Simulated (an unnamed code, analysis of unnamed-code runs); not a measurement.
# Al adatom (hollow) on monolayer CaH2O2, part 2 of 3

Question: how strongly does the Al adatom (hollow) bind to monolayer CaH2O2, in which spin state, and does it put states into the gap? Model: a cell of 80 host atoms with 1 Al put in, with vacuum above and below.

unnamed code; plane-wave PAW DFT, PBE, LDA and PBEsol; supercells relaxed in a periodic cell with vacuum, the primitive cell and the final single points with the Coulomb interaction cut along the normal.

So far, gap on the k-mesh (eV): step 4 (band edges against the vacuum level) 3.72.

## 5. Relaxing the neutral defect

Level of this step: plane-wave PAW DFT, PBE, fully periodic cell with vacuum; relaxation of a defect in a monolayer at fixed charge, a uniform background where charged (unnamed code).

Atoms start from random displacements, so no symmetry is imposed. The relaxation runs in a plain periodic cell, 23 Å high against 40 Å with the cut-off, with 19 Å between the perfect sheet and its image; that is cheaper, but a defect with a dipole feels the field of its images there. The electron count is odd, and the moment is held at 1 μB.

The input, q0_M1.relax_smeared/input.yaml:

```yaml
crystal:
  lattice:
    - [14.51932278, 0.0, 0.0]
    - [-7.25966139, 12.57410237, 0.0]
    - [0.0, 0.0, 23.0]
  atoms:
    - { symbol: Ca, position: [0.16666667, 0.08333333, 0.5] }
    - { symbol: H, position: [0.0, 0.0, 0.59130411] }
    - { symbol: H, position: [0.08333333, 0.16666667, 0.40869589] }
    - { symbol: O, position: [0.0, 0.0, 0.54927428] }
    - { symbol: O, position: [0.08333333, 0.16666667, 0.45072572] }
    - { symbol: Ca, position: [0.16666667, 0.33333333, 0.5] }
    - { symbol: H, position: [0.0, 0.25, 0.59130411] }
    - { symbol: H, position: [0.08333333, 0.41666667, 0.40869589] }
    - { symbol: O, position: [0.0, 0.25, 0.54927428] }
    - { symbol: O, position: [0.08333333, 0.41666667, 0.45072572] }
    - { symbol: Ca, position: [0.16666667, 0.58333333, 0.5] }
    - { symbol: H, position: [0.0, 0.5, 0.59130411] }
    - { symbol: H, position: [0.08333333, 0.66666667, 0.40869589] }
    - { symbol: O, position: [0.0, 0.5, 0.54927428] }
    - { symbol: O, position: [0.08333333, 0.66666667, 0.45072572] }
    - { symbol: Ca, position: [0.16666667, 0.83333333, 0.5] }
    - { symbol: H, position: [0.0, 0.75, 0.59130411] }
    - { symbol: H, position: [0.08333333, 0.91666667, 0.40869589] }
    - { symbol: O, position: [0.0, 0.75, 0.54927428] }
    - { symbol: O, position: [0.08333333, 0.91666667, 0.45072572] }
    - { symbol: Ca, position: [0.41666667, 0.08333333, 0.5] }
    - { symbol: H, position: [0.25, 0.0, 0.59130411] }
    - { symbol: H, position: [0.33333333, 0.16666667, 0.40869589] }
    - { symbol: O, position: [0.25, 0.0, 0.54927428] }
    - { symbol: O, position: [0.33333333, 0.16666667, 0.45072572] }
    - { symbol: Ca, position: [0.41666667, 0.33333333, 0.5] }
    - { symbol: H, position: [0.25, 0.25, 0.59130411] }
    - { symbol: H, position: [0.33333333, 0.41666667, 0.40869589] }
    - { symbol: O, position: [0.25, 0.25, 0.54927428] }
    - { symbol: O, position: [0.33333333, 0.41666667, 0.45072572] }
    - { symbol: Ca, position: [0.41666667, 0.58333333, 0.5] }
    - { symbol: H, position: [0.25, 0.5, 0.59130411] }
    - { symbol: H, position: [0.33333333, 0.66666667, 0.40869589] }
    - { symbol: O, position: [0.25, 0.5, 0.54927428] }
    - { symbol: O, position: [0.33333333, 0.66666667, 0.45072572] }
    - { symbol: Ca, position: [0.41666667, 0.83333333, 0.5] }
    - { symbol: H, position: [0.25, 0.75, 0.59130411] }
    - { symbol: H, position: [0.33333333, 0.91666667, 0.40869589] }
    - { symbol: O, position: [0.25, 0.75, 0.54927428] }
    - { symbol: O, position: [0.33333333, 0.91666667, 0.45072572] }
    - { symbol: Ca, position: [0.66666667, 0.08333333, 0.5] }
    - { symbol: H, position: [0.5, 0.0, 0.59130411] }
    - { symbol: H, position: [0.58333333, 0.16666667, 0.40869589] }
    - { symbol: O, position: [0.5, 0.0, 0.54927428] }
    - { symbol: O, position: [0.58333333, 0.16666667, 0.45072572] }
    - { symbol: Ca, position: [0.66666667, 0.33333333, 0.5] }
    - { symbol: H, position: [0.5, 0.25, 0.59130411] }
    - { symbol: H, position: [0.58333333, 0.41666667, 0.40869589] }
    - { symbol: O, position: [0.5, 0.25, 0.54927428] }
    - { symbol: O, position: [0.58333333, 0.41666667, 0.45072572] }
    - { symbol: Ca, position: [0.66666667, 0.58333333, 0.5] }
    - { symbol: H, position: [0.5, 0.5, 0.59130411] }
    - { symbol: H, position: [0.58333333, 0.66666667, 0.40869589] }
    - { symbol: O, position: [0.5, 0.5, 0.54927428] }
    - { symbol: O, position: [0.58333333, 0.66666667, 0.45072572] }
    - { symbol: Ca, position: [0.66666667, 0.83333333, 0.5] }
    - { symbol: H, position: [0.5, 0.75, 0.59130411] }
    - { symbol: H, position: [0.58333333, 0.91666667, 0.40869589] }
    - { symbol: O, position: [0.5, 0.75, 0.54927428] }
    - { symbol: O, position: [0.58333333, 0.91666667, 0.45072572] }
    - { symbol: Ca, position: [0.91666667, 0.08333333, 0.5] }
    - { symbol: H, position: [0.75, 0.0, 0.59130411] }
    - { symbol: H, position: [0.83333333, 0.16666667, 0.40869589] }
    - { symbol: O, position: [0.75, 0.0, 0.54927428] }
    - { symbol: O, position: [0.83333333, 0.16666667, 0.45072572] }
    - { symbol: Ca, position: [0.91666667, 0.33333333, 0.5] }
    - { symbol: H, position: [0.75, 0.25, 0.59130411] }
    - { symbol: H, position: [0.83333333, 0.41666667, 0.40869589] }
    - { symbol: O, position: [0.75, 0.25, 0.54927428] }
    - { symbol: O, position: [0.83333333, 0.41666667, 0.45072572] }
    - { symbol: Ca, position: [0.91666667, 0.58333333, 0.5] }
    - { symbol: H, position: [0.75, 0.5, 0.59130411] }
    - { symbol: H, position: [0.83333333, 0.66666667, 0.40869589] }
    - { symbol: O, position: [0.75, 0.5, 0.54927428] }
    - { symbol: O, position: [0.83333333, 0.66666667, 0.45072572] }
    - { symbol: Ca, position: [0.91666667, 0.83333333, 0.5] }
    - { symbol: H, position: [0.75, 0.75, 0.59130411] }
    - { symbol: H, position: [0.83333333, 0.91666667, 0.40869589] }
    - { symbol: O, position: [0.75, 0.75, 0.54927428] }
    - { symbol: O, position: [0.83333333, 0.91666667, 0.45072572] }
    - { symbol: Al, position: [0.583333, 0.416667, 0.65932] }
basis:
  ecutwfc: 420
  xc_grid: 2
hamiltonian:
  xc: pbe
kpoints:
  mp_grid: { grid: [1, 1, 1] }
magnetization:
  spin_polarized: true
  initial_magnetization: 1
  spin_locking: { lock_magnetization: hard }
scf:
  occupations: { method: fermi_dirac, width: 0.01 }
  max_iter: 100
output:
  forces: true
relax:
  f_tol: 0.02
  max_steps: 80
  random_displacement: { amplitude: 0.08, seed: 3649 }
```

On the command line:

```sh
$ dft run input.yaml --threads 4 --pin off --max-ram 9420MiB --backend cpu --events-out ev --progress --plain --runs-dir out
```

Numbers of over 12 decimals in the logs are rounded to 6 here.

The program printed:

```text
[...]
Crystal: 81 atoms, lattice volume = 4199.051 Å³
Basis set: ecut = 420 eV, 82139 PW (Γ), exchange–correlation on 200×200×320 points (8 copies of the dense FFT grid, shifted against one another)
Bands: 275, of which v1, the nominal top of the filled ones, is band 194 counted from 1 (193 counted from 0)
Symmetry: 1 space group operations
k-points: 1
[...]
Starting moments: Σ|m| = 1 μB on 81 of 81 sites
[...]
SCF iter   1: F=—  HF=-48416.241030 eV  |F-HF|=—  |Δ(HF+E_count)|=         —  Δρ=3.58e-2 (↑3.53e-2 ↓3.58e-2)  dr2=2.66e2  dr2_m=5.81e-3  M=1.000 μB ∫|m|=1.004 μB  β_m=0.30  ethr=3.10e-3  ⟨swp⟩=10.0  Hψ=3177  notcnv=0  defer=90
[...]
spin=Collinear: Resta preconditioning applied to the charge; magnetization (m = ρ↑ − ρ↓) channel mixes plain (no charge-response kernel on spin).
SCF iter   2: F=—  HF=-48342.863828 eV  |F-HF|=—  |Δ(HF+E_count)|=    7.34e1  Δρ=1.17e-2 (↑1.16e-2 ↓1.17e-2)  dr2=2.72e1  dr2_m=5.94e-2  M=1.000 μB ∫|m|=1.042 μB  β_m=0.35  ethr=3.10e-3  ⟨swp⟩=4.0  Hψ=1207  notcnv=0  defer=155
[...]
SCF iter  16: F=-48335.543723 eV  HF=-48335.543728 eV  |F-HF|=4.98e-6  |Δ(HF+E_count)|=   1.77e-6  Δρ=6.40e-6 (↑6.40e-6 ↓6.31e-6)  dr2=5.78e-6  dr2_m=1.63e-8  M=1.000 μB ∫|m|=1.050 μB  ethr=1.30e-9  ⟨swp⟩=5.0  Hψ=1493  notcnv=0
SCF 1 converged in 16 iterations: F = -48335.543723 eV  dr2 = 5.78e-6
[...]
relax step   1: F+E_penalty+E_count = -48335.54372258 eV  Δ(F+E_penalty+E_count) = +0.000e0 eV  max|allowed force component| = 8.291e0 eV/Å  Δτ_max = 0.0000 Å  (16 SCF iters, dr2 threshold 1.00e-5 eV, accepted)
[...]
relax step   2: F+E_penalty+E_count = -48339.71703977 eV  Δ(F+E_penalty+E_count) = -4.173e0 eV  max|allowed force component| = 1.687e0 eV/Å  Δτ_max = 0.1916 Å  (9 SCF iters, dr2 threshold 1.00e-4 eV, accepted)
relax step   3: F+E_penalty+E_count = -48340.27886334 eV  Δ(F+E_penalty+E_count) = -5.618e-1 eV  max|allowed force component| = 1.069e0 eV/Å  Δτ_max = 0.1949 Å  (10 SCF iters, dr2 threshold 1.00e-4 eV, accepted)
relax step   4: F+E_penalty+E_count = -48340.38284391 eV  Δ(F+E_penalty+E_count) = -1.040e-1 eV  max|allowed force component| = 4.945e-1 eV/Å  Δτ_max = 0.1946 Å  (9 SCF iters, dr2 threshold 7.15e-5 eV, accepted)
relax step   5: F+E_penalty+E_count = -48340.47202640 eV  Δ(F+E_penalty+E_count) = -8.918e-2 eV  max|allowed force component| = 4.133e-1 eV/Å  Δτ_max = 0.1950 Å  (9 SCF iters, dr2 threshold 5.23e-5 eV, accepted)
relax step   6: F+E_penalty+E_count = -48340.59488263 eV  Δ(F+E_penalty+E_count) = -1.229e-1 eV  max|allowed force component| = 6.685e-1 eV/Å  Δτ_max = 0.1987 Å  (9 SCF iters, dr2 threshold 3.65e-5 eV, accepted)
relax step   7: F+E_penalty+E_count = -48340.73550361 eV  Δ(F+E_penalty+E_count) = -1.406e-1 eV  max|allowed force component| = 1.002e0 eV/Å  Δτ_max = 0.1957 Å  (13 SCF iters, dr2 threshold 1.00e-4 eV, accepted)
relax step   8: F+E_penalty+E_count = -48340.90317826 eV  Δ(F+E_penalty+E_count) = -1.677e-1 eV  max|allowed force component| = 1.108e0 eV/Å  Δτ_max = 0.1931 Å  (10 SCF iters, dr2 threshold 1.00e-4 eV, accepted)
relax step   9: F+E_penalty+E_count = -48340.95277496 eV  Δ(F+E_penalty+E_count) = -4.960e-2 eV  max|allowed force component| = 1.759e0 eV/Å  Δτ_max = 0.1934 Å  (9 SCF iters, dr2 threshold 1.00e-4 eV, accepted)
relax step  10: F+E_penalty+E_count = -48341.13624277 eV  Δ(F+E_penalty+E_count) = -1.835e-1 eV  max|allowed force component| = 8.325e-1 eV/Å  Δτ_max = 0.1948 Å  (6 SCF iters, dr2 threshold 1.00e-4 eV, accepted)
relax step  11: F+E_penalty+E_count = -48341.21041920 eV  Δ(F+E_penalty+E_count) = -7.418e-2 eV  max|allowed force component| = 3.724e-1 eV/Å  Δτ_max = 0.2000 Å  (7 SCF iters, dr2 threshold 1.00e-4 eV, accepted)
relax step  12: F+E_penalty+E_count = -48341.24150952 eV  Δ(F+E_penalty+E_count) = -3.109e-2 eV  max|allowed force component| = 3.050e-1 eV/Å  Δτ_max = 0.0841 Å  (6 SCF iters, dr2 threshold 2.77e-5 eV, accepted)
relax step  13: F+E_penalty+E_count = -48341.27836939 eV  Δ(F+E_penalty+E_count) = -3.686e-2 eV  max|allowed force component| = 1.812e-1 eV/Å  Δτ_max = 0.1844 Å  (7 SCF iters, dr2 threshold 1.86e-5 eV, accepted)
relax step  14: F+E_penalty+E_count = -48341.30744684 eV  Δ(F+E_penalty+E_count) = -2.908e-2 eV  max|allowed force component| = 5.556e-1 eV/Å  Δτ_max = 0.1261 Å  (6 SCF iters, dr2 threshold 1.16e-5 eV, accepted)
relax step  15: F+E_penalty+E_count = -48341.33714365 eV  Δ(F+E_penalty+E_count) = -2.970e-2 eV  max|allowed force component| = 8.556e-1 eV/Å  Δτ_max = 0.0915 Å  (6 SCF iters, dr2 threshold 1.00e-4 eV, accepted)
relax step  16: F+E_penalty+E_count = -48341.36661796 eV  Δ(F+E_penalty+E_count) = -2.947e-2 eV  max|allowed force component| = 9.544e-1 eV/Å  Δτ_max = 0.1961 Å  (6 SCF iters, dr2 threshold 1.00e-4 eV, accepted)
relax step  17: F+E_penalty+E_count = -48341.41773105 eV  Δ(F+E_penalty+E_count) = -5.111e-2 eV  max|allowed force component| = 1.599e-1 eV/Å  Δτ_max = 0.1516 Å  (7 SCF iters, dr2 threshold 1.00e-4 eV, accepted)
relax step  18: F+E_penalty+E_count = -48341.44005989 eV  Δ(F+E_penalty+E_count) = -2.233e-2 eV  max|allowed force component| = 4.683e-2 eV/Å  Δτ_max = 0.0920 Å  (7 SCF iters, dr2 threshold 1.60e-6 eV, accepted)
relax step  19: F+E_penalty+E_count = -48341.44471490 eV  Δ(F+E_penalty+E_count) = -4.655e-3 eV  max|allowed force component| = 8.169e-3 eV/Å  Δτ_max = 0.0374 Å  (9 SCF iters, accepted)
relax step  20: F+E_penalty+E_count = -48341.44557220 eV  Δ(F+E_penalty+E_count) = -8.573e-4 eV  max|allowed force component| = 2.546e-2 eV/Å  Δτ_max = 0.0337 Å  (9 SCF iters, accepted)
relax step  21: F+E_penalty+E_count = -48341.44519778 eV  Δ(F+E_penalty+E_count) = +3.744e-4 eV  max|allowed force component| = 3.016e-2 eV/Å  Δτ_max = 0.0295 Å  (8 SCF iters, rejected (line search))
[...]
relax step  22: F+E_penalty+E_count = -48341.44593493 eV  Δ(F+E_penalty+E_count) = -3.627e-4 eV  max|allowed force component| = 9.470e-3 eV/Å  Δτ_max = 0.0144 Å  (7 SCF iters, accepted)
SCF converged after 7 iterations
Stability checked in part: among states of this total moment the steps that led to this state did not find it unstable. No probe was made; neither looks for a lower state of another moment (fixed_total_moment; see scf.lower_state_search)
Magnetization: 1.0000 μB (194.0000 up, 193.0000 down)
Absolute magnetization: 1.0369 μB (∫|ρ↑−ρ↓|, with the PAW one-centre terms)
[...]
Per-site moments (μB) at R_I (Å): [(0.00051652, 0.976004), (0.000135237, 0.399237), (0.000241695, 0.399474), [... 78 left out ...]
Free energy (F): -48341.445935 eV
[...]
Internal energy: -48341.445935 eV  (E = F + TS)
E sigma→0 (E₀):  -48341.445935 eV
Fermi energy:    0.044493 (↑ 0.216207, ↓ -0.677695) eV
[...]
--- Forces (eV/Å), atoms counted from 1 ---
  atom   1  Ca    -0.00061557     0.00375422    -0.00074243
  atom   2  H      0.00003032    -0.00021601    -0.00006318
  [... 23 atoms left out ...]
  atom  26  Ca     0.00193180    -0.00089591     0.00207655
  [... 19 atoms left out ...]
  atom  46  Ca    -0.00091642     0.00045682    -0.00144338
  atom  47  H      0.00026055     0.00384977     0.00010472
  [... 1 atom left out ...]
  atom  49  O     -0.00068434    -0.00776275    -0.00140795
  [... 1 atom left out ...]
  atom  51  Ca     0.00387228    -0.00121338     0.00146464
  atom  52  H     -0.00474743     0.00188846     0.00463082
  [... 1 atom left out ...]
  atom  54  O     -0.00175791     0.00040106    -0.00186332
  [... 17 atoms left out ...]
  atom  72  H     -0.00424761    -0.00203679    -0.00070702
  [... 1 atom left out ...]
  atom  74  O      0.00582919     0.00524493    -0.00081875
  [... 6 atoms left out ...]
  atom  81  Al     0.00198082    -0.00160276    -0.00333670
  max |Σ_I F_I| component: 2.77e-4 eV/Å
--- Relaxed structure (22 steps of the walk, 21 accepted, 0 SCFs on fresh bases) ---
  F+E_penalty+E_count = -48341.44593493 eV   max|allowed force component| = 9.470e-3 eV/Å
  atoms:
    - { symbol: Ca, position: [0.165990, 0.082940, 0.502782] }
    - { symbol: H, position: [0.000738, -0.000421, 0.594513] }
    [... 23 atoms left out ...]
    - { symbol: Ca, position: [0.411535, 0.330948, 0.493868] }
    [... 19 atoms left out ...]
    - { symbol: Ca, position: [0.669621, 0.330934, 0.494358] }
    - { symbol: H, position: [0.491765, 0.234451, 0.590248] }
    [... 1 atom left out ...]
    - { symbol: O, position: [0.518290, 0.286891, 0.559176] }
    [... 1 atom left out ...]
    - { symbol: Ca, position: [0.669635, 0.589055, 0.493676] }
    - { symbol: H, position: [0.492284, 0.509106, 0.589746] }
    [... 1 atom left out ...]
    - { symbol: O, position: [0.518238, 0.482674, 0.558649] }
    [... 17 atoms left out ...]
    - { symbol: H, position: [0.766535, 0.509090, 0.590064] }
    [... 1 atom left out ...]
    - { symbol: O, position: [0.714032, 0.482515, 0.559020] }
    [... 6 atoms left out ...]
    - { symbol: Al, position: [0.583456, 0.417629, 0.607271] }
```

Run time: 19 min. Hardware: 4 threads of Arm Neoverse V1, shared host; peak memory 6.1 GiB; 74 min of CPU time.

In the next tables energies count from the displaced start, and moves from the positions in the input.

Step by step:

```tsv
step	energy less that of the first step (eV)	largest force component (eV/Å)
1	0.0000	8.2911
2	-4.1733	1.6869
3	-4.7351	1.0693
4	-4.8391	0.4945
5	-4.9283	0.4133
6	-5.0512	0.6685
7	-5.1918	1.0016
8	-5.3595	1.1078
9	-5.4091	1.7594
10	-5.5925	0.8325
11	-5.6667	0.3724
12	-5.6978	0.3050
13	-5.7346	0.1812
14	-5.7637	0.5556
15	-5.7934	0.8556
16	-5.8229	0.9544
17	-5.8740	0.1599
18	-5.8963	0.0468
19	-5.9010	0.0082
20	-5.9018	0.0255
21	-5.9015	0.0302
22	-5.9022	0.0095
```

Relaxation step 21 was tried and not accepted.

The atoms that moved most (Å, from the sites as typed, ahead of the random displacement, the mean shift of all atoms taken out):

```tsv
atom	dx	dy	dz	length
Al81	-0.007	0.009	-1.205	1.205
O49	-0.004	0.460	0.220	0.510
O74	-0.397	-0.223	0.216	0.505
O54	0.389	-0.221	0.208	0.493
Ca71	0.106	0.060	-0.179	0.216
H52	-0.180	0.111	-0.044	0.216
Ca31	-0.103	0.060	-0.178	0.214
Ca21	0.001	-0.123	-0.175	0.214
```

With the common shift of the atoms taken out, the largest displacement is 1.20 Å, and the sheet with its defect is 0.38 Å thicker than the perfect one.

The adatom ends 0.29 Å above the sheet's highest atom, with O49 at 1.98 Å, O74 at 1.98 Å, O54 at 1.98 Å and H52 at 2.33 Å nearest.

[end of part 2 of 3]

[Logs are printed without paths, hosts, clocks, repeated set-up lines and the standing remarks that a program may print on its own settings, such as how far it seeks lower states.]

[Hosts, paths, dates, database ids (printed as entryN), source tags and the programs' standing remarks are cut or masked in the printed files.]

[Maps of the electrostatic potential energy from the unnamed code leave out the sawtooth potential of an applied field or a dipole correction, so their vacuum need not be flat.]
